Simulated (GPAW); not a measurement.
# The G₀W₀ band gap of α-AlH₃ from self-energy matrix elements at the two band edges

Aluminium hydride in its α phase (space group R-3c) is an insulator studied as a hydrogen store. Charged defects can take part in its hydrogen release, and their formation energies depend on where the Fermi level may lie between the band edges. A Kohn-Sham gap from the local density approximation (LDA) is usually too small for this purpose. The G₀W₀ method corrects it with a few matrix elements per edge, and the question is how these combine and whether a simple model of the screening's frequency dependence suffices.

The first evaluation below contains an error, which a check exposes and which is then corrected.

## From the quasiparticle equation to matrix elements

A quasiparticle of energy $E$ obeys

$$\left[T+V_{ext}+V_H\right]\psi(\mathbf r)+\int\Sigma(\mathbf r,\mathbf r',E)\,\psi(\mathbf r')\,d\mathbf r'=E\,\psi(\mathbf r).$$

The Kohn-Sham equation has the local potential $V^{xc}$ in place of $\Sigma$, with orbitals $\varphi_n$ and levels $\varepsilon_n$. The first approximation is to set $\psi=\varphi_n$. Projecting both equations on $\varphi_n$ and subtracting gives

$$E_n=\varepsilon_n+\langle\varphi_n|\Sigma(E_n)-V^{xc}|\varphi_n\rangle .$$

The second approximation is the GW form of the self-energy, built from Kohn-Sham states:

$$\Sigma(\omega)=\frac{i}{2\pi}\int d\omega'\,e^{i\eta\omega'}\,G(\omega+\omega')\,W(\omega').$$

Here $G$ has a pole for each state $m$, at $\omega'=\varepsilon_m-\omega$, just above the real axis for occupied states and just below it for empty ones. Split $W$ into the bare Coulomb interaction $v$ and a remainder $W^c$. For $v$, closing the contour in the upper half-plane collects only occupied states, each with the factor $(i/2\pi)(2\pi i)=-1$:

$$\Sigma^x_n=-\sum_m^{occ}\iint\frac{\varphi_n^*(\mathbf r)\varphi_m(\mathbf r)\,\varphi_m^*(\mathbf r')\varphi_n(\mathbf r')}{4\pi\epsilon_0|\mathbf r-\mathbf r'|}\,e^2\,d\mathbf r\,d\mathbf r'.$$

The third approximation gives each plane-wave element $s$ of $W^c$ a single plasmon pole:

$$W^c_s(\omega')=R_s\left[\frac{1}{\omega'-\omega_s+i\eta}-\frac{1}{\omega'+\omega_s-i\eta}\right].$$

In the Godby-Needs scheme, the values at zero and at one imaginary frequency $iE_0$ fix both parameters:

$$\omega_s^2=\frac{E_0^2\,W^c_s(iE_0)}{W^c_s(0)-W^c_s(iE_0)},\qquad R_s=-\tfrac12\,\omega_s W^c_s(0).$$

For occupied $m$ the contour is closed below, for empty $m$ above. One pole of $W^c$ contributes each time:

$$\Sigma^c_n(\omega)=\sum_s\left[\sum_m^{occ}\frac{A^s_{nm}}{\omega-\varepsilon_m+\omega_s}+\sum_m^{empty}\frac{A^s_{nm}}{\omega-\varepsilon_m-\omega_s}\right],$$

where $A^s_{nm}$ contains $R_s$ and the plane-wave matrix elements between $n$ and $m$.

## Data

The crystal structure was measured by diffraction; starting structures of one or more of the runs came from the Crystallography Open Database. All energies are in eV. The single levels depend on the zero of the potential, so only their difference has meaning.

| quantity | symbol | value | unit | origin |
| --- | --- | --- | --- | --- |
| origin of the cell | $\text{cell}$ | measured (diffraction) | – | structure |
| k-point mesh of the calculation | $\mathbf{k}$ | 4×4×4 | – | setting of the run |
| bands in the sums | $N_b$ | 105 | – | setting of the run |
| cutoff of the screening | $E^\chi$ | 78.0 | eV | setting of the run |
| frequency treatment | $\omega$ | Godby-Needs plasmon pole | – | setting of the run |
| k-point of the valence-band top (fractional) | $\mathbf{k}_v$ | (0.25, 0.25, 0) | – | computed [1] |
| Kohn-Sham level, valence-band top | $\varepsilon_v$ | 0.559 | eV | computed [1] |
| exchange self-energy, valence-band top | $\Sigma^x_v$ | −14.965 | eV | computed [1] |
| correlation self-energy at the Kohn-Sham level, valence-band top | $\Sigma^c_v$ | 1.933 | eV | computed [1] |
| exchange-correlation potential, valence-band top | $V^{xc}_v$ | −11.704 | eV | computed [1] |
| renormalisation factor, valence-band top | $Z_v$ | 0.789 | – | computed [1] |
| k-point of the conduction-band bottom (fractional) | $\mathbf{k}_c$ | (0, 0, 0) | – | computed [1] |
| Kohn-Sham level, conduction-band bottom | $\varepsilon_c$ | 2.518 | eV | computed [1] |
| exchange self-energy, conduction-band bottom | $\Sigma^x_c$ | −8.374 | eV | computed [1] |
| correlation self-energy at the Kohn-Sham level, conduction-band bottom | $\Sigma^c_c$ | −3.187 | eV | computed [1] |
| exchange-correlation potential, conduction-band bottom | $V^{xc}_c$ | −12.899 | eV | computed [1] |
| renormalisation factor, conduction-band bottom | $Z_c$ | 0.808 | – | computed [1] |
| gap on the mesh from a smaller basis (37 bands, screening cutoff 39 eV), to show the drift | $E_g^{small}$ | 3.977 | eV | computed [1] |

[1] Computed: GPAW 26.7.0, G0W0 on LDA, plane waves, PAW.

## First evaluation

On this mesh the gap is indirect, from $\mathbf k_v$ to the zone centre:

$$E_g^{KS}=\varepsilon_c-\varepsilon_v=2.518-0.559=1.959\ \text{eV}.$$

The unknown $E_n$ also stands inside $\Sigma$. The expected shift is small beside typical plasmon energies, so $\Sigma$ is taken at $\varepsilon_n$. Each level then moves by $\Delta=\Sigma^x+\Sigma^c-V^{xc}$:

$$\Delta_v=-14.965+1.933+11.704=-1.328\ \text{eV},$$

$$\Delta_c=-8.374-3.187+12.899=1.338\ \text{eV}.$$

The gap opens by

$$\delta E_g=\Delta_c-\Delta_v=1.338+1.328=2.666\ \text{eV},$$

which gives

$$E_g^{GW}=1.959+2.666=4.625\ \text{eV}.$$

## The result put back into the equation

A solution must reproduce itself when inserted on the right-hand side. Near $\varepsilon_n$,

$$\Sigma(E)\approx\Sigma(\varepsilon)+(E-\varepsilon)\,\Sigma',\qquad E-\varepsilon=\Delta+(E-\varepsilon)\,\Sigma'.$$

The tabulated factor is defined as $Z=1/(1-\Sigma')$, so the slope at the valence edge is

$$\Sigma'_v=1-\frac{1}{Z_v}=1-\frac{1}{0.789}=-0.267.$$

Lowering the valence level by 1.328 eV therefore raises its self-energy by roughly 0.35 eV. The right-hand side returns a shift of about −1.0 eV, not the −1.328 eV put in. The first evaluation is not a solution.

The fault lies in taking $\Sigma$ at the Kohn-Sham level instead of the quasiparticle energy. The smallness of the shift is no defence, because the neglected term is itself proportional to the shift: the relative error is set by the slope.

## The corrected gap

Collecting the terms in $E-\varepsilon$ gives $(E-\varepsilon)(1-\Sigma')=\Delta$, or

$$E=\varepsilon+Z\Delta .$$

Differentiating the pole sum gives $-A^s_{nm}$ over a squared denominator in every term. With positive total weight the slope is negative, and $0<Z<1$. The correction is reduced at both edges:

$$\delta E_g=Z_c\Delta_c-Z_v\Delta_v=0.808\times1.338+0.789\times1.328=2.129\ \text{eV},$$

$$E_g^{GW}=1.959+2.129=4.088\ \text{eV}.$$

The earlier 4.625 eV is the gap with $Z$ set to one, too large by 0.537 eV.

## What opens the gap and what closes it

With bare exchange alone replacing $V^{xc}$, still on LDA orbitals and without $Z$, the gap would be

$$E_g^x=1.959+(-8.374+12.899)-(-14.965+11.704)=9.745\ \text{eV}.$$

Exchange thus opens the gap by 7.786 eV. Correlation lowers the conduction edge and raises the valence edge, closing it by 5.120 eV, and the factors $Z$ remove the further 0.537 eV. The surviving share is

$$f=\frac{\delta E_g}{E_g^x-E_g^{KS}}=\frac{2.129}{9.745-1.959}=0.273.$$

To carry the correction to a dense band path, the same opening is added to the Kohn-Sham gap found there:

$$E_g^{path}\approx E_g^{KS,path}+\delta E_g .$$

This "scissors" step assumes that $Z\Delta$ changes little between the mesh points and the true band edges.

The sums over bands and plane waves are not complete. A smaller basis, with 37 bands and a screening cutoff of 39 eV, gives 3.977 eV; the present one lies about 0.11 eV higher.

## Against full frequency dependence

| quantity | by hand | reference | unit | hand value less reference |
| --- | --- | --- | --- | --- |
| gap on the mesh, against the same calculation with full frequency dependence | 4.088 | 4.087 (a) | eV | +0.0010 |

(a) Full calculation, as in [1].

The reference is a computed gap from the same G₀W₀ calculation on LDA, with the plasmon pole replaced by the full frequency dependence. The two values agree within the rounding of the inputs. The single levels agree less closely: full frequency dependence moves both band edges up by roughly 0.015 eV, which cancels in the gap. For this gap the pole model is sufficient, as is plausible for an sp-bonded hydride without d electrons near the gap. It is less reliable where low-lying interband transitions give the screening more structure than one pole can hold.

The agreement concerns the frequency treatment only. Mesh, basis and LDA starting point are common to both runs, so neither value is a converged gap. The basis drift shown above points upward, and extrapolating the plasmon-pole calculation to an unlimited screening cutoff raises the gap by a further 0.2 eV or so. The mesh matters far less: again with the plasmon pole, halving the number of k-points along each direction changes the direct gap at the zone centre by less than 0.01 eV. The atomic data sets, not built for high empty states, add an uncertainty whose sign is not known here.

## The next calculation

The next step is a larger basis, with a finer mesh as a check, followed by updating the energies in $G$ and $W$ until they are consistent with the quasiparticle levels. The larger basis raises the gap, as just described. The update should raise it again: $W$ was built with the small LDA gap, and wider transition energies weaken the screening, so that more of the exchange opening survives. Before comparison with a measured gap, the zero-point motion of the light hydrogen atoms would also have to be included.

Measured cost of this study's runs, whether or not they are used above (GPAW, LDA, AlH3, 8 atoms, cutoff 600 eV), all on 4 MPI ranks of Arm Neoverse V1, shared host:

| run | k-mesh | bands | screening cutoff | frequencies | wall time |
| --- | --- | --- | --- | --- | --- |
| SCF | 6×6×6 | – | – | – | 10 s |
| bands | – | – | – | – | 11 s |
| states at fixed density | 4×4×4 | 237 | – | – | 56 s |
| G0W0 | 4×4×4 | 37 | 39 eV | plasmon pole | 26 s |
| G0W0 | 4×4×4 | 105 | 78 eV | plasmon pole | 70 s |
| G0W0 | 4×4×4 | – | 130 eV | plasmon pole | 4.5 min |
| G0W0 | 4×4×4 | 105 | 78 eV | full frequency | 99 s |
| states at fixed density | 2×2×2 | 115 | – | – | 14 s |
| G0W0 | 2×2×2 | 105 | 78 eV | plasmon pole | 6.1 s |

Each time is that of one step. Some steps read the files of earlier runs, which need not all be listed here.
